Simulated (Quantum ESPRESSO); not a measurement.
# TePb (Fm-3m): functionals and potentials for phonons, part 2 of 5

How much do the vibrations of TePb (Fm-3m) move from one level of theory to another?

Quantum ESPRESSO 7.5; DFT LDA, scalar-relativistic, plane waves, GBRV ultrasoft pseudopotentials.

So far. Step 2 (A first look): A gap of 0.62 eV opens on this mesh, so the crystal is taken as an insulator; the start stands at -1.8 GPa. Step 4 (Self-consistent run for the response): The cell stands at 0.019 GPa, close enough for phonons.

**5. Zone-centre response**

At q = 0 one unit cell holds all displacements; symmetry groups them into irreducible representations that are solved one by one. The response to a field gives ε∞ and the Born charges, which polar modes need.

The input, ph.in:

```
phonons
&INPUTPH
  prefix = 'x'
  outdir = './tmp'
  fildyn = 'g.dyn'
  tr2_ph = 1.0d-18
  epsil  = .true.
/
0.000000000000 0.000000000000 0.000000000000
```

Command:

```sh
$ OMP_NUM_THREADS=1 mpirun -n 4 ph.x -nk 4 -in ph.in > ph.out
```

What it wrote:

```text
[banners, grids, parts of the stress and lines that vanish by symmetry left out]
[banner, memory and clock lines left out]
Program PHONON v.7.5

     ./tmp/x.save/

     IMPORTANT: XC functional enforced from input :
     Exchange-correlation= PZ
                           (   1   1   0   0   0   0   0)
     Any further DFT definition will be discarded
     Please, verify this is what you really want

     G-vector sticks info

     Check: negative core charge=   -0.000002

     negative rho (up, down):  1.605E-02 0.000E+00
     Reading collected, re-writing distributed wavefunctions in ./tmp/

     Number and degeneracy of irreps per q-point
       N         xq(1)         xq(2)         xq(3)   N irreps
       1   0.000000000   0.000000000   0.000000000       2
        3   3

     Calculation of q =    0.0000000   0.0000000   0.0000000

     phonons

     bravais-lattice index     =            2
     lattice parameter (alat)  =      12.0436  a.u.
     unit-cell volume          =     436.7208 (a.u.)^3
     number of atoms/cell      =            2
     number of atomic types    =            2
     kinetic-energy cut-off    =      40.0000  Ry
     charge density cut-off    =     240.0000  Ry
     convergence threshold     =      1.0E-18
     beta                      =       0.7000
     number of iterations used =            4
     Exchange-correlation= PZ
                           (   1   1   0   0   0   0   0)

     celldm(1)=   12.04355  celldm(2)=    0.00000  celldm(3)=    0.00000
     celldm(4)=    0.00000  celldm(5)=    0.00000  celldm(6)=    0.00000

     crystal axes: (cart. coord. in units of alat)
               a(1) = ( -0.5000  0.0000  0.5000 )
               a(2) = (  0.0000  0.5000  0.5000 )
               a(3) = ( -0.5000  0.5000  0.0000 )

     reciprocal axes: (cart. coord. in units 2 pi/alat)
               b(1) = ( -1.0000 -1.0000  1.0000 )
               b(2) = (  1.0000  1.0000  1.0000 )
               b(3) = ( -1.0000  1.0000 -1.0000 )

     Atoms inside the unit cell:

     Cartesian axes

     site n.  atom      mass           positions (alat units)
        1  Te    127.6000   tau(    1) = (   -0.50000    0.50000    0.50000  )
        2  Pb    207.2000   tau(    2) = (    0.00000    0.00000    0.00000  )

     Computing dynamical matrix for
                    q = (   0.0000000   0.0000000   0.0000000 )

     49 Sym.Ops. (with q -> -q+G )

     G cutoff =  881.7811  (  27317 G-vectors)     FFT grid: ( 45, 45, 45)
     G cutoff =  587.8541  (  15009 G-vectors)  smooth grid: ( 36, 36, 36)
     number of k points=    29
                       cart. coord. in units 2pi/alat
        k(    1) = (   0.0000000   0.0000000   0.0000000), wk =   0.0039062
        k(    2) = (  -0.1250000   0.1250000  -0.1250000), wk =   0.0312500
        k(    3) = (  -0.2500000   0.2500000  -0.2500000), wk =   0.0312500
        [... further k-points left out ...]

     PseudoPot. # 1 for Te read from file:
     ./pseudo/Te.upf
     Pseudo is Ultrasoft + core correction, Zval =  6.0
     Using radial grid of  891 points,  5 beta functions with:
                l(1) =   0
                l(2) =   0
                l(3) =   1
                l(4) =   1
                l(5) =   2
     Q(r) pseudized with  6 coefficients,  rinner =    1.800   1.800   1.800
                                                       1.800   1.800

     PseudoPot. # 2 for Pb read from file:
     ./pseudo/Pb.upf
     Pseudo is Ultrasoft + core correction, Zval = 14.0
     Using radial grid of  899 points,  6 beta functions with:
                l(1) =   0
                l(2) =   0
                l(3) =   1
                l(4) =   1
                l(5) =   2
                l(6) =   2
     Q(r) pseudized with  6 coefficients,  rinner =    1.000   1.000   1.000
                                                       1.000   1.000

     Mode symmetry, O_h (m-3m)  point group:

     Electric field:
     Dielectric constant
     Born effective charges as d Force / d E

     Atomic displacements:
     There are    2 irreducible representations

     Representation     1      3 modes -  To be done

     Representation     2      3 modes -  To be done

     Alpha used in Ewald sum =   2.3000

     negative rho (up, down):  1.605E-02 0.000E+00

     Electric Fields Calculation

      iter #   1   av.it.:   7.1
      thresh= 1.000E-02 alpha_mix =  0.700 |ddv_scf|^2 =  1.725E-07

      iter #   2   av.it.:  15.6
      thresh= 4.154E-05 alpha_mix =  0.700 |ddv_scf|^2 =  2.196E-08

      iter #   3   av.it.:  15.7
      thresh= 1.482E-05 alpha_mix =  0.700 |ddv_scf|^2 =  1.323E-09

      iter #   4   av.it.:  15.7
      thresh= 3.637E-06 alpha_mix =  0.700 |ddv_scf|^2 =  3.882E-11

      iter #   5   av.it.:  15.7
      thresh= 6.231E-07 alpha_mix =  0.700 |ddv_scf|^2 =  2.954E-13

      iter #   6   av.it.:  15.3
      thresh= 5.435E-08 alpha_mix =  0.700 |ddv_scf|^2 =  6.248E-16

      iter #   7   av.it.:  16.3
      thresh= 2.500E-09 alpha_mix =  0.700 |ddv_scf|^2 =  2.694E-17

      iter #   8   av.it.:  16.3
      thresh= 5.191E-10 alpha_mix =  0.700 |ddv_scf|^2 =  4.597E-19

     End of electric fields calculation

          Dielectric constant in cartesian axis

          (      36.660439337      -0.000000000      -0.000000000 )
          (      -0.000000000      36.660439337      -0.000000000 )
          (      -0.000000000       0.000000000      36.660439337 )

          Effective charges (d Force / dE) in cartesian axis without acoustic sum rule applied (asr)

           atom    1  Te    Mean Z*:       -5.99890
      Ex  (       -5.99890        0.00000        0.00000 )
      Ey  (       -0.00000       -5.99890       -0.00000 )
      Ez  (        0.00000       -0.00000       -5.99890 )
           atom    2  Pb    Mean Z*:        5.92956
      Ex  (        5.92956       -0.00000        0.00000 )
      Ey  (       -0.00000        5.92956       -0.00000 )
      Ez  (        0.00000       -0.00000        5.92956 )

          Effective charges Sum: Mean:       -0.06933
             -0.06933       -0.00000        0.00000
              0.00000       -0.06933       -0.00000
              0.00000       -0.00000       -0.06933

          Effective charges (d Force / dE) in cartesian axis with asr applied:
           atom    1  Te    Mean Z*:       -5.96423
      E*x (       -5.96423        0.00000        0.00000 )
      E*y (        0.00000       -5.96423       -0.00000 )
      E*z (        0.00000        0.00000       -5.96423 )
           atom    2  Pb    Mean Z*:        5.96423
      E*x (        5.96423       -0.00000       -0.00000 )
      E*y (       -0.00000        5.96423        0.00000 )
      E*z (       -0.00000       -0.00000        5.96423 )

     Representation #   1 modes #   1   2   3

     Self-consistent Calculation

      iter #   1   av.it.:   8.4
      thresh= 1.000E-02 alpha_mix =  0.700 |ddv_scf|^2 =  1.570E-06

      iter #   2   av.it.:  16.7
      thresh= 1.253E-04 alpha_mix =  0.700 |ddv_scf|^2 =  5.967E-07

      iter #   3   av.it.:  16.1
      thresh= 7.725E-05 alpha_mix =  0.700 |ddv_scf|^2 =  3.742E-10

      iter #   4   av.it.:  17.1
      thresh= 1.935E-06 alpha_mix =  0.700 |ddv_scf|^2 =  1.942E-11

      iter #   5   av.it.:  17.1
      thresh= 4.407E-07 alpha_mix =  0.700 |ddv_scf|^2 =  7.641E-13

      iter #   6   av.it.:  16.3
      thresh= 8.741E-08 alpha_mix =  0.700 |ddv_scf|^2 =  1.334E-15

[...]
End of self-consistent calculation

     Convergence has been achieved

     Representation #   2 modes #   4   5   6

     Self-consistent Calculation

[...]
iter #   2   av.it.:  15.7
      thresh= 1.699E-05 alpha_mix =  0.700 |ddv_scf|^2 =  4.739E-09

      iter #   3   av.it.:  16.4
      thresh= 6.884E-06 alpha_mix =  0.700 |ddv_scf|^2 =  2.562E-10

      iter #   4   av.it.:  16.5
      thresh= 1.601E-06 alpha_mix =  0.700 |ddv_scf|^2 =  8.474E-12

      iter #   5   av.it.:  16.7
      thresh= 2.911E-07 alpha_mix =  0.700 |ddv_scf|^2 =  3.732E-14

      iter #   6   av.it.:  16.1
      thresh= 1.932E-08 alpha_mix =  0.700 |ddv_scf|^2 =  6.015E-16

      iter #   7   av.it.:  16.3
      thresh= 2.453E-09 alpha_mix =  0.700 |ddv_scf|^2 =  9.088E-18

      iter #   8   av.it.:  16.7
      thresh= 3.015E-10 alpha_mix =  0.700 |ddv_scf|^2 =  7.031E-20

     End of self-consistent calculation

     Convergence has been achieved

     Number of q in the star =    1
     List of q in the star:
          1   0.000000000   0.000000000   0.000000000

          Dielectric constant in cartesian axis

          (      36.660439337      -0.000000000      -0.000000000 )
          (      -0.000000000      36.660439337      -0.000000000 )
          (      -0.000000000       0.000000000      36.660439337 )

          Effective charges (d Force / dE) in cartesian axis without acoustic sum rule applied (asr)

           atom    1  Te    Mean Z*:       -5.99890
      Ex  (       -5.99890        0.00000        0.00000 )
      Ey  (       -0.00000       -5.99890       -0.00000 )
      Ez  (        0.00000       -0.00000       -5.99890 )
           atom    2  Pb    Mean Z*:        5.92956
      Ex  (        5.92956       -0.00000        0.00000 )
      Ey  (       -0.00000        5.92956       -0.00000 )
      Ez  (        0.00000       -0.00000        5.92956 )

          Effective charges Sum: Mean:       -0.06933
             -0.06933       -0.00000        0.00000
              0.00000       -0.06933       -0.00000
              0.00000       -0.00000       -0.06933

          Effective charges (d Force / dE) in cartesian axis with asr applied:
           atom    1  Te    Mean Z*:       -5.96423
      E*x (       -5.96423        0.00000        0.00000 )
      E*y (        0.00000       -5.96423       -0.00000 )
      E*z (        0.00000        0.00000       -5.96423 )
           atom    2  Pb    Mean Z*:        5.96423
      E*x (        5.96423       -0.00000       -0.00000 )
      E*y (       -0.00000        5.96423        0.00000 )
      E*z (       -0.00000       -0.00000        5.96423 )

     Diagonalizing the dynamical matrix

     q = (    0.000000000   0.000000000   0.000000000 )

 **************************************************************************
     freq (    1) =      -0.142613 [THz] =      -4.757071 [cm-1]
     freq (    2) =      -0.142613 [THz] =      -4.757071 [cm-1]
     freq (    3) =      -0.142613 [THz] =      -4.757071 [cm-1]
     freq (    4) =       1.278890 [THz] =      42.659175 [cm-1]
     freq (    5) =       1.278890 [THz] =      42.659175 [cm-1]
     freq (    6) =       1.278890 [THz] =      42.659175 [cm-1]
 **************************************************************************

     Mode symmetry, O_h (m-3m)  point group:

     freq (   1-   3) =         -4.8  [cm-1]   --> T_1u G_15  G_4- I
     freq (   4-   6) =         42.7  [cm-1]   --> T_1u G_15  G_4- I
```

Run time: 77 s. Hardware: 4 MPI ranks of Intel Xeon Platinum 8488C (Sapphire Rapids), shared host.

This step gave:

```yaml
miss_of_the_charge_sum_rule: 0.06934 e
largest_acoustic_frequency_at_the_zone_centre_before_the_sum_rule: -4.76 cm⁻¹
highest_optical_zone_centre_mode_no_lo_to_term: 42.66 cm⁻¹
lowest_optical_zone_centre_mode: 42.66 cm⁻¹
mean_high_frequency_dielectric_constant: 36.66
largest_born_charge_in_size_third_of_the_trace: 5.999 e
```

Born charge (rows field, columns displacement), before the sum rule (e), principal values of the symmetric part by kind of site:

```
atom  atoms with these values    low  middle   high   mean
 Te1                        1  -6.00   -6.00  -6.00  -6.00
 Pb2                        1   5.93    5.93   5.93   5.93
```

In full for Pb2:

```
5.93 0.00 0.00
0.00 5.93 0.00
0.00 0.00 5.93
```

High-frequency dielectric tensor:

```
36.66  0.00  0.00
 0.00 36.66  0.00
 0.00  0.00 36.66
```

The acoustic modes at Γ come out as far as 4.8 cm⁻¹ from zero, where they should vanish, a small numerical error; the Born charges miss their sum rule by 0.069 e, too much: mesh or cutoff is short for the field response.

**6. Zone-centre analysis**

A rigid shift of the crystal must cost nothing, but grids and finite bases break this; the acoustic sum rule is imposed before the matrix is diagonalised again. With Born charges the intensities follow, and the static dielectric tensor.

The input, dynmat.in:

```
&INPUT
  fildyn = 'g.dyn'
  asr    = 'simple'
  fileig = 'dynmat.eig'
  lperm  = .true.
/
```

Command:

```sh
$ dynmat.x -in dynmat.in > dynmat.out
```

What it wrote:

```text
[banner, memory and clock lines left out]
Program DYNMAT v.7.5

     Reading Dynamical Matrix from file g.dyn
     ...Force constants read
     ...epsilon and Z* read
     A direction for q was not specified:TO-LO splitting will be absent

     Polarizability (A^3 units)
     multiply by 0.077599 for Clausius-Mossotti correction
       183.647132   -0.000000   -0.000000
        -0.000000  183.647132    0.000000
        -0.000000   -0.000000  183.647132

     IR activities are in (D/A)^2/amu units

# mode   [cm-1]    [THz]      IR
    1     -0.00   -0.0000    0.0000
    2      0.00    0.0000    0.0000
    3      0.00    0.0000    0.0000
    4     42.91    1.2863   10.3926
    5     42.91    1.2863   10.3926
    6     42.91    1.2863   10.3926

Electronic dielectric permittivity tensor (relative, adimensional)
        36.660439   -0.000000   -0.000000
        -0.000000   36.660439    0.000000
        -0.000000   -0.000000   36.660439

 ... with zone-center polar mode contributions
       222.703982   -0.000000    0.000000
        -0.000000  222.703982    0.000000
         0.000000    0.000000  222.703982
```

It took 0.64 s on 1 thread.

This step gave:

* highest optical zone-centre mode (no LO-TO term): 42.91 cm⁻¹
* lowest optical zone-centre mode: 42.91 cm⁻¹
* mean static dielectric constant: 222.7

Unit eigenvectors of the mass-weighted matrix after the sum rule; no LO-TO term. The modes at Γ (shares of kinetic energy by element, %):

```
mode  frequency (cm⁻¹)  symmetry  Te %  Pb %
   1               0.0  acoustic    38    62
   2               0.0  acoustic    38    62
   3               0.0  acoustic    38    62
   4              42.9       T1u    62    38
   5              42.9       T1u    62    38
   6              42.9       T1u    62    38
```

Displacements in mode 4 (42.9 cm⁻¹), the largest set to 1:
```
Te1  0.00  0.00  1.00
Pb2  0.00  0.00 -0.62
```

Degenerate modes summed, no LO-TO term. Lines of the infrared spectrum (strongest = 100):

```
position (cm⁻¹)  lines merged  label  IR intensity, relative
             43             3    T1u                     100
```

Static dielectric tensor (ions relaxed, fixed cell):

```
222.7   0.0   0.0
  0.0 222.7   0.0
  0.0   0.0 222.7
```

The rule moves no optical mode by more than 0.3 cm⁻¹.

**7. Modes along a direction of q (1 0 0)**

A longitudinal polar mode sets up a macroscopic field that stiffens it; the term hangs on the direction from which q goes to zero.

The input, dynmat.in:

```
&INPUT
  fildyn = 'g.dyn'
  asr    = 'simple'
  fileig = 'dynmat.eig'
  q(1)   = 1.0
  q(2)   = 0.0
  q(3)   = 0.0
/
```

Command:

```sh
$ dynmat.x -in dynmat.in > dynmat.out
```

What it wrote:

```text
[banner, memory and clock lines left out]
Program DYNMAT v.7.5

     Reading Dynamical Matrix from file g.dyn
     ...Force constants read
     ...epsilon and Z* read

     Polarizability (A^3 units)
     multiply by 0.077599 for Clausius-Mossotti correction
       183.647132   -0.000000   -0.000000
        -0.000000  183.647132    0.000000
        -0.000000   -0.000000  183.647132

     IR activities are in (D/A)^2/amu units

# mode   [cm-1]    [THz]      IR
    1     -0.00   -0.0000    0.0000
    2      0.00    0.0000    0.0000
    3      0.00    0.0000    0.0000
    4     42.91    1.2863   10.3926
    5     42.91    1.2863   10.3926
    6    105.75    3.1704   10.3926
```

Wall time 0.62 s (1 thread).

Numbers from this step:

```yaml
highest_mode_moved_by_the_lo_to_term: 105.8 cm⁻¹
```

Zone-centre frequencies as printed; negative means imaginary. Modes:

```csv
mode,frequency (cm⁻¹)
1,0
2,0
3,0
4,42.91
5,42.91
6,105.8
```

The field moves one mode, from 43 to 106 cm⁻¹; the others stay.

**8. Relaxation, PBE, GBRV ultrasoft**

Each level has its own equilibrium cell, and frequencies belong to that cell.

The potential files change with the level, under the same file names as before.

This step: DFT PBE, scalar-relativistic, plane waves, GBRV ultrasoft pseudopotentials (Quantum ESPRESSO 7.5).

The input, relax.in:

```
&CONTROL
  calculation   = 'vc-relax'
  prefix        = 'x'
  outdir        = './tmp'
  pseudo_dir    = './pseudo'
  tprnfor       = .true.
  tstress       = .true.
  forc_conv_thr = 2.0d-05
  etot_conv_thr = 1.0d-07
  nstep         = 40
/
&SYSTEM
  ibrav       = 2
  celldm(1)   = 12.0435533
  nat         = 2
  ntyp        = 2
  ecutwfc     = 48
  ecutrho     = 288.0
  occupations = 'fixed'
  nbnd        = 12
/
&ELECTRONS
  conv_thr         = 1.0d-11
  mixing_beta      = 0.7
  electron_maxstep = 100
/
&IONS
/
&CELL
  press_conv_thr = 0.2
/
ATOMIC_SPECIES
 Te    127.6000  Te.upf
 Pb    207.2000  Pb.upf
ATOMIC_POSITIONS crystal
 Te     0.500000000   0.500000000   0.500000000
 Pb     0.000000000   0.000000000   0.000000000
K_POINTS automatic
 8 8 8 0 0 0
```

Command:

```sh
$ OMP_NUM_THREADS=1 mpirun -n 4 pw.x -nk 4 -in relax.in > relax.out
```

What it wrote:

```text
[banners, grids, parts of the stress and lines that vanish by symmetry left out]
[banner, memory and clock lines left out]
Program PWSCF v.7.5

[...]
kinetic-energy cutoff     =      48.0000  Ry
     charge density cutoff     =     288.0000  Ry
     scf convergence threshold =      1.0E-11
[...]
energy convergence thresh.=      1.0E-07
     force convergence thresh. =      2.0E-05
     press convergence thresh. =      2.0E-01
     Exchange-correlation= SLA  PW   PBE  PBE
                           (   1   4   3   4   0   0   0)
[...]
48 Sym. Ops., with inversion, found
[...]
number of k points=    29
[...]
c_bands:  1 eigenvalues not converged
[...]
c_bands:  1 eigenvalues not converged
     c_bands:  1 eigenvalues not converged
     c_bands:  2 eigenvalues not converged
[...]
c_bands:  4 eigenvalues not converged
[...]
charge density cutoff     =     288.0000  Ry
     scf convergence threshold =      1.0E-13
[...]
press convergence thresh. =      2.0E-01
     Exchange-correlation= SLA  PW   PBE  PBE
                           (   1   4   3   4   0   0   0)
[...]
48 Sym. Ops., with inversion, found
[...]
number of k points=    29
[...]
c_bands:  1 eigenvalues not converged
[...]
End of self-consistent calculation
[...]
highest occupied, lowest unoccupied level (ev):     6.8135    7.6144
!    total energy              =    -190.71672354 Ry
[...]
convergence has been achieved in  14 iterations
[...]
atom    1 type  1   force =     0.00000000    0.00000000   -0.00000000
     atom    2 type  2   force =     0.00000000    0.00000000    0.00000000
     Total force =     0.000000     Total SCF correction =     0.000000
[...]
total   stress  (Ry/bohr**3)                   (kbar)     P=        0.04
[...]
XML data file, charge density, pseudopotentials, collected wavefunctions
```

Run time: 45 s. Hardware: 4 MPI ranks.

The steps of the relaxation:

```
step  energy less that of the first step (eV)  largest force (eV/Å)  pressure (GPa)  volume (Å³)
   1                                   0.0000                0.0000            4.12        64.72
   2                                  -0.0303                0.0000            2.98        66.09
   3                                  -0.0533                0.0000            1.85        67.62
   4                                  -0.0691                0.0000            0.36        69.95
   5                                  -0.0698                0.0000            0.03        70.55
   6                                  -0.0699                0.0000            0.00        70.60
   7                                  -0.0699                0.0000            0.00        70.60
   8                                  -0.0713                0.0000            0.00        70.60
```

```csv
"conventional cell, symmetrised",before,after,change
a (Å),6.373,6.561,+2.9 %
b (Å),6.373,6.561,+2.9 %
c (Å),6.373,6.561,+2.9 %
volume (Å³/atom),32.36,35.30,+9.1 %
```

Final coordinates:

```
Te Pb
1.0
    -3.28038    0.00000    3.28038
     0.00000    3.28038    3.28038
    -3.28038    3.28038    0.00000
Te Pb
1 1
Direct
  0.50000 0.50000 0.50000
  0.00000 0.00000 0.00000
```

Read from the output:

| Property | Result |
| --- | --- |
| volume per atom | 35.30 Å³ |
| pressure | 0.004 GPa |
| gap on the k-mesh | 0.8009 eV |

The volume changes by +9.1 % from the cell with which this run began.

(Continued in part 3 of 5.)

[Host names and launcher messages were left out of these logs when they were recorded.]

[Logs are printed without paths, hosts, clocks, repeated set-up lines and the standing remarks that a program may print on its own settings, such as how far it seeks lower states.]

[Hosts, paths, dates, database ids (printed as entryN), source tags and the programs' standing remarks are cut or masked in the printed files.]
